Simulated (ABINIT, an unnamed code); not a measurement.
# CsBr (Pm-3m): zone-centre phonons, part 3 of 3

Which modes does CsBr (Pm-3m) have at the zone centre?

ABINIT 10.8.3; DFT LDA, scalar-relativistic, plane waves, PseudoDojo norm-conserving pseudopotentials.

So far. Step 5 (Zone-centre response): The acoustic modes at Γ come out as far as 0.1 cm⁻¹ from zero, where they should vanish, a small numerical error; the Born charges miss their sum rule by 1.8e-4 e, which is good. Step 6 (Zone-centre analysis): The rule moves no optical mode by more than 0.1 cm⁻¹.

The database entry behind the starting cell differs from later determinations by our own check (0.1 to 0.3 % short, probably kX units), so it need not match the best structure at ambient conditions.

### Step 8. A second program

The same cell, potentials and cutoff go through another code, on another k mesh. Its k mesh is centred on Γ.

This step: DFT LDA, scalar-relativistic, plane waves, PseudoDojo norm-conserving pseudopotentials (unnamed code).

The input, input.yaml:

```yaml
crystal:
  lattice:
    - [4.137990664, 0.0, 0.0]
    - [0.0, 4.137990664, 0.0]
    - [0.0, 0.0, 4.137990664]
  atoms:
    - { symbol: Cs, position: [0.0, 0.0, 0.0] }
    - { symbol: Br, position: [0.5, 0.5, 0.5] }
kpoints:
  mp_grid: { grid: [6, 6, 6] }
hamiltonian:
  xc: lda
  pseudopotentials: { kind: nc, accuracy: standard }
scf:
  occupations: { method: fixed }
output:
  eigenvalues: true
basis:
  ecutwfc: 489.805
phonons:
  method: dfpt
  dielectric: true
  rigid_motions: translations
```

Command:

```console
$ dft run input.yaml --threads 2 --pin off --max-ram 4096MiB --backend cpu --events-out ev --progress --plain --runs-dir out
```

Log:

```text
Warning: basis.ecutwfc = 489.805 eV is below the records' recommended 653.07327 eV, and the density's cutoff is lower with it unless basis.ecutrho_ratio is high enough to keep the records' density cutoff: compare with a run at a higher cutoff
Engine: dft, x86_64-unknown-linux-gnu
Pseudopotentials: kind: nc
Pseudopotential: Cs, nc, valence charge 9, recommended cutoff 653.07327 eV (normal), Cs.nc.paw (PseudoDojo's, or run here from an input of PseudoDojo's; its table is named by hamiltonian.pseudopotentials.accuracy)
Pseudopotential: Br, nc, valence charge 7, recommended cutoff 598.650497 eV (normal), Br.nc.paw (PseudoDojo's, or run here from an input of PseudoDojo's; its table is named by hamiltonian.pseudopotentials.accuracy)
Functional definition: SPW92
  exchange = slater_x
  correlation = pw_c
Crystal: 2 atoms, lattice volume = 70.855 Å³
Basis set: ecut = 489.805 eV, 1743 PW (Γ), exchange–correlation on 60×60×60 points (8 copies of the dense FFT grid, shifted against one another)
Bands: 12, of which v1, the nominal top of the filled ones, is band 8 counted from 1 (7 counted from 0)
Symmetry: 48 space group operations
k-points: 40 of 216 (irreducible under 8 space group operations, time reversal used)
Non-local potential: Cs, projectors of the file, l = 0: 2, l = 1: 2, l = 2: 2, l = 3: 2
Non-local potential: Br, projectors of the file, l = 0: 2, l = 1: 2, l = 2: 2
Initial density: superposition of atomic densities (chi_scale 0.1, normalization cell, long waves kept (reshape's long-wave potential 0.00 eV rms))
Initial wavefunctions: pseudopotential atomic-orbital guess
Functional: x = slater, c = lda
SCF iter   1: F=—  HF=-1071.438457 eV  |F-HF|=—  |Δ(HF+E_count)|=         —  Δρ=2.92e-2  dr2=1.34e0  ethr=3.10e-3  ⟨swp⟩=5.8  Hψ=2827  notcnv=0  defer=66
preconditioner: auto → none  [insulator: Δε(μ)=3.288 eV  Ē_g=11.477 eV  n_scr=6 (ndim 8)  ℏωp=16.5 eV  f_vac=0.000  ε∞_Penn≈3.1]
SCF iter   2: F=—  HF=-1070.923118 eV  |F-HF|=—  |Δ(HF+E_count)|=   5.15e-1  Δρ=7.11e-3  dr2=5.73e-2  ethr=3.10e-3  ⟨swp⟩=3.0  Hψ=1293  notcnv=0  defer=68
SCF iter   3: F=—  HF=-1070.907411 eV  |F-HF|=—  |Δ(HF+E_count)|=   1.57e-2  Δρ=2.33e-3  dr2=4.35e-3  ethr=3.58e-4  ⟨swp⟩=2.3  Hψ=1012  notcnv=0  defer=77
SCF iter   4: F=—  HF=-1070.907333 eV  |F-HF|=—  |Δ(HF+E_count)|=   7.80e-5  Δρ=4.62e-4  dr2=1.06e-4  ethr=2.72e-5  ⟨swp⟩=3.0  Hψ=877  notcnv=0  defer=78
SCF iter   5: F=—  HF=-1070.907368 eV  |F-HF|=—  |Δ(HF+E_count)|=   3.46e-5  Δρ=2.59e-5  dr2=8.35e-7  ethr=6.63e-7  ⟨swp⟩=1.4  Hψ=593  notcnv=0  defer=69
SCF iter   6: F=—  HF=-1070.907368 eV  |F-HF|=—  |Δ(HF+E_count)|=   2.60e-7  Δρ=8.07e-6  dr2=6.30e-8  ethr=5.22e-9  ⟨swp⟩=2.0  Hψ=722  notcnv=0  defer=39
SCF iter   7: F=—  HF=-1070.907368 eV  |F-HF|=—  |Δ(HF+E_count)|=   5.30e-9  Δρ=1.57e-6  dr2=2.60e-9  ethr=3.94e-10  ⟨swp⟩=2.4  Hψ=779  notcnv=0  defer=39
SCF iter   8: F=—  HF=-1070.907368 eV  |F-HF|=—  |Δ(HF+E_count)|=  9.95e-10  Δρ=3.47e-7  dr2=1.72e-10  ethr=1.62e-11  ⟨swp⟩=2.2  Hψ=732  notcnv=0  defer=39
SCF iter   9: F=-1070.907368 eV  HF=-1070.907368 eV  |F-HF|=5.91e-12  |Δ(HF+E_count)|=  4.43e-11  Δρ=6.36e-8  dr2=6.78e-12  ethr=1.00e-12  ⟨swp⟩=10.5  Hψ=3786  notcnv=0
SCF 1 converged in 9 iterations: F = -1070.907368 eV  dr2 = 6.78e-12
DFPT response loops at Γ: preconditioner auto → none (the input reference at scf.mixing.eps_inf says where Resta's filter doesn't serve); β = 0.50; Broyden in place of MSR1
── the response to a field inside a basis, on 6×6×6 k-points: an SCF that follows is theirs, and a resumed run solves both again ──
Bands: 9, of which v1, the nominal top of the filled ones, is band 8 counted from 1 (7 counted from 0)
k-points: 10 of 216
Initial density: handed on by an earlier stage of this run
Initial wavefunctions: pseudopotential atomic-orbital guess (no wavefunctions were taken with the density)
Eigensolver: Dense (10 Hₖ)
SCF iter   1: F=—  HF=-1070.913564 eV  |F-HF|=—  |Δ(HF+E_count)|=         —  Δρ=3.48e-4  dr2=1.11e-5  ethr=1.00e-1
preconditioner: auto → none  [insulator: Δε(μ)=4.975 eV  Ē_g=10.799 eV  n_scr=6 (ndim 8)  ℏωp=16.5 eV  f_vac=0.000  ε∞_Penn≈3.3]
SCF iter   2: F=—  HF=-1070.913570 eV  |F-HF|=—  |Δ(HF+E_count)|=   6.16e-6  Δρ=1.70e-4  dr2=2.32e-6  ethr=6.93e-8
SCF iter   3: F=—  HF=-1070.913573 eV  |F-HF|=—  |Δ(HF+E_count)|=   2.44e-6  Δρ=3.14e-5  dr2=2.78e-7  ethr=1.45e-8
SCF iter   4: F=-1070.913572 eV  HF=-1070.913572 eV  |F-HF|=9.46e-11  |Δ(HF+E_count)|=   1.91e-8  Δρ=1.84e-6  dr2=6.84e-10  ethr=1.74e-9
SCF 1 converged in 4 iterations: F = -1070.913572 eV  dr2 = 6.84e-10
DFPT response loops at Γ: mixed as the last ones told, above
SCF converged after 9 iterations
Free energy (F): -1070.907368 eV
Harris-Foulkes:  -1070.907368 eV  (|F-HF|=5.91e-12)
Internal energy: -1070.907368 eV  (E = F + TS)
E sigma→0 (E₀):  -1070.907368 eV
Fermi energy:    3.819853 eV
--- Per-component energies (eV) ---
  E_band       = -45.932865
  E_kinetic    = 261.484897
  E_local      = -447.164068  (includes V_loc(G=0)·N_el)
  E_nonlocal   = 154.754901
  E_hartree    = 106.891927
  E_xc         = -329.293803
  E_vxc        = -228.792428  (∫ρ·V_xc dr)
  E_ewald      = -817.581221
  E_smearing   = -0.000000  (= −TS)
  E_closure    = 0.000000  (closes the sum)
  Σ components = -1070.907368   (vs F -1070.907368, Δ=0.00e0)
--- Band table (eV; the first three rows and the last of 40) ---
  k-point 0: bands = [... 4 lower, -2.3578, 3.8199, 3.8199, 3.8199, 8.3497, 8.3497, 8.3738, 13.2056]
  k-point 1: bands = [... 4 lower, -2.3173, 3.2921, 3.7401, 3.7401, 8.5459, 9.0632, 9.1482, 13.0086]
  k-point 2: bands = [... 4 lower, -2.2329, 2.4913, 3.5754, 3.5754, 9.0783, 10.5828, 10.7801, 12.5696]
  k-point 39: bands = [... 4 lower, -2.9007, 2.2828, 2.2828, 2.2828, 12.5225, 12.5225, 12.5225, 13.2494]
--- Phonons (Γ-DFPT): 2 representative perturbations + reference, on 40 of 216 k-points (Σ response iterations 6) ---
  k mesh reduced under 8 symmetry operations, with k and −k counted as one. Each operation leaves every solved perturbation unchanged. A smaller set is not considered because the run solves the response to a homogeneous field
  ASR residual: 2.245e-5 → 0.000e0 eV/Å²; symmetrization residual: 6.579e-6 eV/Å²
  ASR residual per site (eV/Å²): 4.34e-6 2.25e-5
  Γ frequencies (cm⁻¹): 0.00 0.00 0.00 81.16 81.16 81.16
  ε∞ (high-frequency dielectric tensor):
        3.383479     0.000000     0.000000
        0.000000     3.383479     0.000000
        0.000000     0.000000     3.383479
  ε⁰ (static dielectric tensor: ions relaxed, cell fixed):
        7.122094     0.000000     0.000000
        0.000000     7.122094     0.000000
        0.000000     0.000000     7.122094
  ε⁰ − ε∞ (ionic part):
        3.738616     0.000000     0.000000
        0.000000     3.738616     0.000000
        0.000000     0.000000     3.738616
  softest optical mode at Γ: 81.16 cm⁻¹; the repairs (sum rule, projections) moved no ω² at Γ by more than (0.46 cm⁻¹)²
  Born effective charges Z* (e; rows j = field, columns β = displacement):
    site 0:
         1.33032    0.00000    0.00000
        -0.00000    1.33032    0.00000
         0.00000    0.00000    1.33032
    site 1:
        -1.33032   -0.00000   -0.00000
         0.00000   -1.33032   -0.00000
         0.00000    0.00000   -1.33032
  Z* charge neutrality: 1.255e-3 e pre-enforcement
  solved inside a basis spanned on kpoints, on 6×6×6 k-points, its susceptibility summed on 10×10×10: ε∞ is read to err by 7.4e-3, Z* by 1.1e-2 e (field_mesh: kpoints solves on kpoints); Z* is corrected for what the basis lacks
  optical modes at Γ without the LO–TO term, one row a degenerate level:
      ω (cm⁻¹)  modes    IR ((D/Å)²/amu)
         81.16      3             2.4546
  optical modes at Γ + LO–TO along q̂ = [1.0000, 0.0000, 0.0000]:
      ω (cm⁻¹)  modes    IR ((D/Å)²/amu)
         81.16      2             1.6364
        117.76      1             0.8182
  optical modes at Γ + LO–TO along q̂ = [0.0000, 1.0000, 0.0000]:
      ω (cm⁻¹)  modes    IR ((D/Å)²/amu)
         81.16      2             1.6364
        117.76      1             0.8182
  optical modes at Γ + LO–TO along q̂ = [0.0000, 0.0000, 1.0000]:
      ω (cm⁻¹)  modes    IR ((D/Å)²/amu)
         81.16      2             1.6364
        117.76      1             0.8182
```

The job ended after 13 s (2 threads of Intel Xeon at 2.70GHz, shared host; peak memory 0.48 GiB).

Read from the output:

```
sum-rule residual before enforcement             : 2.25e-5 eV/Å²
miss of the charge sum rule                      : 0.001255 e
estimated error of the dielectric tensor         : 0.007396
estimated error of the Born charges              : 0.01093 e
highest optical zone-centre mode (no LO-TO term) : 81.16 cm⁻¹
lowest optical zone-centre mode                  : 81.16 cm⁻¹
mean high-frequency dielectric constant          : 3.384
largest Born charge in size (third of the trace) : 1.330 e
mean static dielectric constant                  : 7.122
```

Transverse modes. Infrared lines, with heights relative to the strongest:

| position (cm⁻¹) | label | IR intensity ((D/Å)²/amu), degenerate modes summed, relative |
| --- | --- | --- |
| 81 | T1u | 100 |

### Step 9. The two compared: ABINIT PseudoDojo and the unnamed code, PseudoDojo

Worked out from the results:

| Item | Value |
| --- | --- |
| root-mean-square difference | 0.03 cm⁻¹ |
| largest difference | 0.03 cm⁻¹ |

Frequencies side by side, by row:

| q (reciprocal lattice) | mode | ABINIT PseudoDojo (cm⁻¹) | unnamed code, PseudoDojo (cm⁻¹) |
| --- | --- | --- | --- |
| 0 0 0 | 1 | 0 | 0 |
| 0 0 0 | 2 | 0 | 0 |
| 0 0 0 | 3 | 0 | 0 |
| 0 0 0 | 4 | 81.19 | 81.16 |
| 0 0 0 | 5 | 81.19 | 81.16 |
| 0 0 0 | 6 | 81.19 | 81.16 |

The two runs side by side. Further quantities:

| quantity | ABINIT PseudoDojo | unnamed code, PseudoDojo |
| --- | --- | --- |
| mean ε∞ | 3.382 | 3.384 |
| largest Born charge in size (e; the first before, the second after the charge sum rule) | 1.331 | 1.33 |
| summed IR intensity ((D/Å)²/amu) | 2.456 | 2.455 |

At the zone centre the largest difference (acoustic modes at Γ apart) is 0.04 % of the highest mode.

### Step 10. Results

| Property | Result |
| --- | --- |
| space group after relaxation | Pm-3m |
| volume per atom | 35.4 Å³ |
| highest optical zone-centre mode (no LO-TO term) | 81.2 cm⁻¹ |
| highest mode moved by the LO-TO term | 117.8 cm⁻¹ |
| mean high-frequency dielectric constant | 3.38 |
| largest Born charge in size (third of the trace) | 1.33 e |
| mean static dielectric constant | 7.12 |
| imaginary optical modes at the zone centre (no q mesh in this session) | none |
| largest difference from the unnamed code, PseudoDojo | 0.03 cm⁻¹ |

**Reading.** At the LDA level the optical modes of CsBr (Pm-3m) at the zone centre (no LO-TO term) lie at 81 cm⁻¹. Along the directions run, the highest mode that the macroscopic field moves lies at 118 cm⁻¹. Lattice motion raises the mean dielectric constant from 3.382 to 7.121. The Born charge of Br is -1.331 e against a formal charge of -1, somewhat above it. The Lyddane-Sachs-Teller relation holds: (ωLO/ωTO)² is 2.11 and ε₀/ε∞ is 2.11. ABINIT PseudoDojo and the unnamed code, PseudoDojo agree to 0.03 cm⁻¹ (0.04 % of the highest mode compared) on all solved modes but the acoustic ones at Γ, without the LO-TO term. These are harmonic frequencies at zero temperature: anharmonic shifts and linewidths and thermal expansion are left out. Spin-orbit coupling is left out, which can matter for the heavy elements here. The unnamed code warns that the cutoff lies 25 % under the one recommended for these files; agreement at one cutoff is not convergence.

[Host names and launcher messages were left out of these logs when they were recorded.]

[Logs are printed without paths, hosts, clocks, repeated set-up lines and the standing remarks that a program may print on its own settings, such as how far it seeks lower states.]

[Hosts, paths, dates, database ids (printed as entryN), source tags and the programs' standing remarks are cut or masked in the printed files.]
